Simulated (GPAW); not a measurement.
**GaAs (F-43m): changed settings of a GW run in GPAW**

What do changed inputs do to GW on GaAs (F-43m)?

Main program and level: GPAW 26.7.0; PBE and many-body steps on it, plane waves.

## 1. Set-up

It takes space group F-43m (No. 216, cubic). The conventional cell has a = 5.654 Å, b = 5.654 Å, c = 5.654 Å, α = 90.00°, β = 90.00°, γ = 90.00°. Nearest to Ga lie 4 As at 2.45 Å. Nearest to As lie 4 Ga at 2.45 Å. Farther neighbours are not listed.

Coordinates:

```
Ga As
1.0
     0.00000    2.82685    2.82685
     2.82685    0.00000    2.82685
     2.82685    2.82685    0.00000
Ga As
1 1
Direct
  0.00000 0.00000 0.00000
  0.25000 0.25000 0.25000
```

The cell and positions come from the Crystallography Open Database and are kept as given unless a step says otherwise.

## 2. Base

This step: GPAW 26.7.0; G0W0 on PBE, plane waves, PAW.

G0W0 replaces the xc potential by the self-energy, built once from these orbitals. Only a window of levels is corrected, while the sums run over the empty bands that the input names.

Input file run.py:

```python
import json
import numpy as np
from gpaw.mpi import world
from gpaw.response.g0w0 import G0W0

gw = G0W0('full.gpw',
    filename='gw',
    kpts=[0],
    bands=(2, 6),
    ecut=125,
    nbands=143,
    integrate_gamma='WS',
    mpa={'npoles': 4, 'wrange': [0, 40], 'varpi': 20.0, 'eta0': 0.01, 'eta_rest': 1.0, 'alpha': 1})
gw.calculate()
res = {mode: {k: v for k, v in r.items() if k != 'sigma_eskwn'}
       for mode, r in gw.all_results.items()}

if world.rank == 0:
    with open('result.json', 'w') as f:
        json.dump(res, f, default=lambda x: x.tolist())
```

The run is started by

```sh
mpirun -n 4 gpaw python run.py
```

Numbers of over 12 decimals in the logs are rounded to 6 here.

The program printed:

```text
Using integrator: PointIntegrator
FrequencyGridDescriptor(from 0.000+0.010j to 40.000+20.000j eV, 8 points)
Nonperiodic BCs:  [False False False]
Using integrator: PointIntegrator
FrequencyGridDescriptor(from 0.000+0.010j to 40.000+20.000j eV, 8 points)
Nonperiodic BCs:  [False False False]
  ___  _ _ _
 |   || | | |
 | | || | | |
 |__ ||_____|
 |___|

BZ k-points: Symmetries present (total): 24

  [... matrices ...]
64 k-points: 4 x 4 x 4 Monkhorst-Pack grid + [1/8,1/8,1/8]
8 k-points in the irreducible part of the Brillouin zone
       k-points in crystal coordinates                weights
   0:     0.00000000    0.00000000    0.00000000          1/64
   1:     0.25000000    0.25000000    0.00000000          6/64
   2:     0.25000000    0.25000000    0.25000000          8/64
   3:     0.50000000    0.25000000   -0.25000000          6/64
   4:     0.50000000    0.25000000    0.25000000         12/64
   5:     0.50000000    0.50000000    0.00000000          3/64
   6:     0.50000000    0.50000000    0.25000000         24/64
   7:     0.50000000    0.50000000    0.50000000          4/64

Distributing spins, k-points and bands (1 x 1 x 4) over 4 processes
Number of blocks: 1

Quasi particle states:
k-points (IBZ indices): [0]
Band range: (2, 6)
  [... matrices ...]
Computational parameters:
Plane wave cut-off: 125 eV
Number of bands: 143
Coulomb cutoff: None
Broadening: 0.1 eV

fxc modes: GW
Kernel: RPA
Using multipole approximation:
  Number of poles: 4
  Energy range: Re(E[-1]) = 1.470 Hartree
  Imaginary range: Im(E[-1]) = 0.735 Hartree
  Imaginary shift: Im(E[1]) = 0.037 Hartree
  Imaginary Origin shift: Im(E[0])= 0.000 Hartree
Summing all q:

Calculating screened Coulomb potential
No Coulomb truncation
FrequencyGridDescriptor(from 0.000+0.010j to 40.000+20.000j eV, 8 points)
Removing empty qpoint cache files...

Calculating chi0 body with:
    Ground state adapter containing:
    Number of spins: 1
    Number of kpoints: 64
    Number of irreducible kpoints: 8
    Number of completely occupied states: 4
    Number of partially occupied states: 4
    Occupied states memory: 0.48828125 M / cpu

    Linear response parametrization:
    q_c: [0.0, 0.0, 0.0]
    Number of frequency points: 8
    Planewave cutoff: 125.0
    Number of bands: 143
    Number of planewaves: 137
    Broadening (eta): 1e-06
    comm.size: 4
    kncomm.size: 4
    blockcomm.size: 1

    Memory estimate of potentially large arrays:
        chi0_wGG: 2.291138 M / cpu
Integrating chi0 body.

Symmetries of q_c:
    Direct symmetries (Uq -> q): 24
    Indirect symmetries (TUq -> q): 24
In total 48 allowed symmetries.

  [... matrices ...]
8 groups of equivalent kpoints. 87.5% reduction.

Integral kind: response function
Integrating chi0 head and wings.

Symmetries of q_c:
    Direct symmetries (Uq -> q): 24
    Indirect symmetries (TUq -> q): 24
In total 48 allowed symmetries.

  [... matrices ...]
8 groups of equivalent kpoints. 87.5% reduction.

Integral kind: response function wings

Calculating chi0 body with:
    Ground state adapter containing:
    Number of spins: 1
    Number of kpoints: 64
    Number of irreducible kpoints: 8
    Number of completely occupied states: 4
    Number of partially occupied states: 4
    Occupied states memory: 0.48828125 M / cpu

    Linear response parametrization:
[... the further q-points ...]

Results:
f:      Occupation numbers
eps:     KS-eigenvalues [eV]
vxc:     KS vxc [eV]
exx:     Exact exchange [eV]
sigma:   Self-energies [eV]
dsigma:  Self-energy derivatives
Z:       Renormalization factors
qp:      QP-energies [eV]

k-point 0 (0): (0.000, 0.000, 0.000)                GW
band       f     eps     vxc     exx   sigma  dsigma       Z      qp
                                                                   GW
   2   1.000   4.921 -14.823 -16.496   1.099  -0.293   0.773   4.477
   3   1.000   4.921 -14.823 -16.496   1.099  -0.293   0.773   4.477
   4   0.000   5.508 -15.968 -11.695  -3.355  -0.278   0.783   6.227
   5   0.000   8.695 -12.103  -7.721  -4.064  -0.291   0.774   8.941
```

Wall time 24 s (4 MPI ranks of Arm Neoverse V2, shared host); peak memory 1.1 GiB.

This step gave:

* G0W0 gap on the points computed: 1.750 eV
* least direct G0W0 gap on the computed points: 1.750 eV
* Z at the valence top: 0.7731
* Z at the conduction bottom: 0.7825
* starting gap on the mesh: 0.5868 eV
* k of the valence top: 0, 0, 0
* k of the conduction bottom: 0, 0, 0

The gap on the mesh goes from 0.59 eV to 1.75 eV, a correction of +1.16 eV.

## 3. Number of poles

Changes to run.py since step 2:

```diff
@@ -12,3 +12,3 @@
     integrate_gamma='WS',
-    mpa={'npoles': 4, 'wrange': [0, 40], 'varpi': 20.0, 'eta0': 0.01, 'eta_rest': 1.0, 'alpha': 1})
+    mpa={'npoles': 6, 'wrange': [0, 30], 'varpi': 20.0, 'eta0': 0.01, 'eta_rest': 1.0, 'alpha': 1})
 gw.calculate()
```

The run is started by

```sh
mpirun -n 4 gpaw python run.py
```

The program printed:

```text
Using integrator: PointIntegrator
FrequencyGridDescriptor(from 0.000+0.010j to 30.000+20.000j eV, 12 points)
Nonperiodic BCs:  [False False False]
Using integrator: PointIntegrator
FrequencyGridDescriptor(from 0.000+0.010j to 30.000+20.000j eV, 12 points)
Nonperiodic BCs:  [False False False]
  ___  _ _ _
 |   || | | |
 | | || | | |
 |__ ||_____|
 |___|

BZ k-points: Symmetries present (total): 24

  [... matrices ...]
64 k-points: 4 x 4 x 4 Monkhorst-Pack grid + [1/8,1/8,1/8]
8 k-points in the irreducible part of the Brillouin zone
       k-points in crystal coordinates                weights
   0:     0.00000000    0.00000000    0.00000000          1/64
   1:     0.25000000    0.25000000    0.00000000          6/64
   2:     0.25000000    0.25000000    0.25000000          8/64
[...]
6:     0.50000000    0.50000000    0.25000000         24/64
   7:     0.50000000    0.50000000    0.50000000          4/64

Distributing spins, k-points and bands (1 x 1 x 4) over 4 processes
Number of blocks: 1

Quasi particle states:
k-points (IBZ indices): [0]
Band range: (2, 6)
  [... matrices ...]
Computational parameters:
Plane wave cut-off: 125 eV
Number of bands: 143
Coulomb cutoff: None
Broadening: 0.1 eV

fxc modes: GW
Kernel: RPA
Using multipole approximation:
  Number of poles: 6
  Energy range: Re(E[-1]) = 1.102 Hartree
  Imaginary range: Im(E[-1]) = 0.735 Hartree
  Imaginary shift: Im(E[1]) = 0.037 Hartree
  Imaginary Origin shift: Im(E[0])= 0.000 Hartree
Summing all q:

Calculating screened Coulomb potential
No Coulomb truncation
FrequencyGridDescriptor(from 0.000+0.010j to 30.000+20.000j eV, 12 points)
Removing empty qpoint cache files...

Calculating chi0 body with:
    Ground state adapter containing:
    Number of spins: 1
    Number of kpoints: 64
    Number of irreducible kpoints: 8
    Number of completely occupied states: 4
    Number of partially occupied states: 4
    Occupied states memory: 0.48828125 M / cpu

    Linear response parametrization:
    q_c: [0.0, 0.0, 0.0]
    Number of frequency points: 12
    Planewave cutoff: 125.0
    Number of bands: 143
    Number of planewaves: 137
    Broadening (eta): 1e-06
    comm.size: 4
    kncomm.size: 4
    blockcomm.size: 1

    Memory estimate of potentially large arrays:
        chi0_wGG: 3.436707 M / cpu
Integrating chi0 body.

Symmetries of q_c:
    Direct symmetries (Uq -> q): 24
    Indirect symmetries (TUq -> q): 24
In total 48 allowed symmetries.

  [... matrices ...]
8 groups of equivalent kpoints. 87.5% reduction.

Integral kind: response function
Integrating chi0 head and wings.

Symmetries of q_c:
    Direct symmetries (Uq -> q): 24
    Indirect symmetries (TUq -> q): 24
In total 48 allowed symmetries.

  [... matrices ...]
8 groups of equivalent kpoints. 87.5% reduction.

Integral kind: response function wings

Calculating chi0 body with:
    Ground state adapter containing:
    Number of spins: 1
    Number of kpoints: 64
    Number of irreducible kpoints: 8
    Number of completely occupied states: 4
    Number of partially occupied states: 4
    Occupied states memory: 0.48828125 M / cpu

    Linear response parametrization:
[... the further q-points ...]

Results:
f:      Occupation numbers
eps:     KS-eigenvalues [eV]
vxc:     KS vxc [eV]
exx:     Exact exchange [eV]
sigma:   Self-energies [eV]
dsigma:  Self-energy derivatives
Z:       Renormalization factors
qp:      QP-energies [eV]

k-point 0 (0): (0.000, 0.000, 0.000)                GW
band       f     eps     vxc     exx   sigma  dsigma       Z      qp
                                                                   GW
   2   1.000   4.921 -14.823 -16.496   1.108  -0.306   0.766   4.488
   3   1.000   4.921 -14.823 -16.496   1.108  -0.306   0.766   4.488
   4   0.000   5.508 -15.968 -11.695  -3.344  -0.289   0.776   6.229
   5   0.000   8.695 -12.103  -7.721  -4.059  -0.309   0.764   8.942
```

Elapsed: 33 s, on 4 MPI ranks; peak memory 1.1 GiB; 2.2 min of CPU time.

Numbers from this step:

```yaml
g0w0_gap_on_the_points_computed: 1.741 eV
least_direct_g0w0_gap_on_the_computed_points: 1.741 eV
z_at_the_valence_top: 0.7659
z_at_the_conduction_bottom: 0.7758
starting_gap_on_the_mesh: 0.5868 eV
k_of_the_valence_top: 0, 0, 0
k_of_the_conduction_bottom: 0, 0, 0
```

Against G0W0 in GPAW (4×4×4 mesh, 143 bands, screening to 125 eV, multipole), the gap moves by −0.009 eV.

## 4. Side by side

Times are wall times on 4 MPI ranks of Arm Neoverse V2, shared host, good to a factor of about two.

```csv
run,mesh,bands,screening cutoff (eV),DFT gap (eV),gap on the mesh (eV),direct (eV),time
base,4×4×4,143,125,0.587,1.750,1.750,24 s
number of poles,4×4×4,143,125,0.587,1.741,1.741,33 s
```

## 5. Summary of results

| Item | Value |
| --- | --- |
| base | 1.750 eV |
| number of poles | 1.741 eV |
| known limits | not at the basis limit; no spin-orbit coupling; coarse k mesh |

**Reading.** Number of poles: −0.009 eV against base. Bands and cutoff are finite, so the gap is not at the basis limit. The miss can reach some tenths of an eV and take either sign; the mesh is an error of its own. These stock PAW sets were not made for GW; the filled d or f shell of As and Ga lies in the frozen core, which bears on start and correction. In the G0W0 runs levels were corrected at 1 k point alone, so a gap called «on the mesh» is the least over those, and an edge elsewhere would be missed. The 4×4×4 mesh is coarse for this cell, which bears on the long-range parts of exchange and screening. The many-body steps are scalar-relativistic: spin-orbit coupling is not in them.

[Paths, hosts, dates, memory and timing lines, banners, echoed tables and standing remarks are left out of the program output.]

[Logs are printed without paths, hosts, clocks, repeated set-up lines and the standing remarks that a program may print on its own settings, such as how far it seeks lower states.]

[Runs of the session that timed out or met a known fault of the program may be left out.]

[Hosts, paths, dates, database ids (printed as entryN), source tags and the programs' standing remarks are cut or masked in the printed files.]
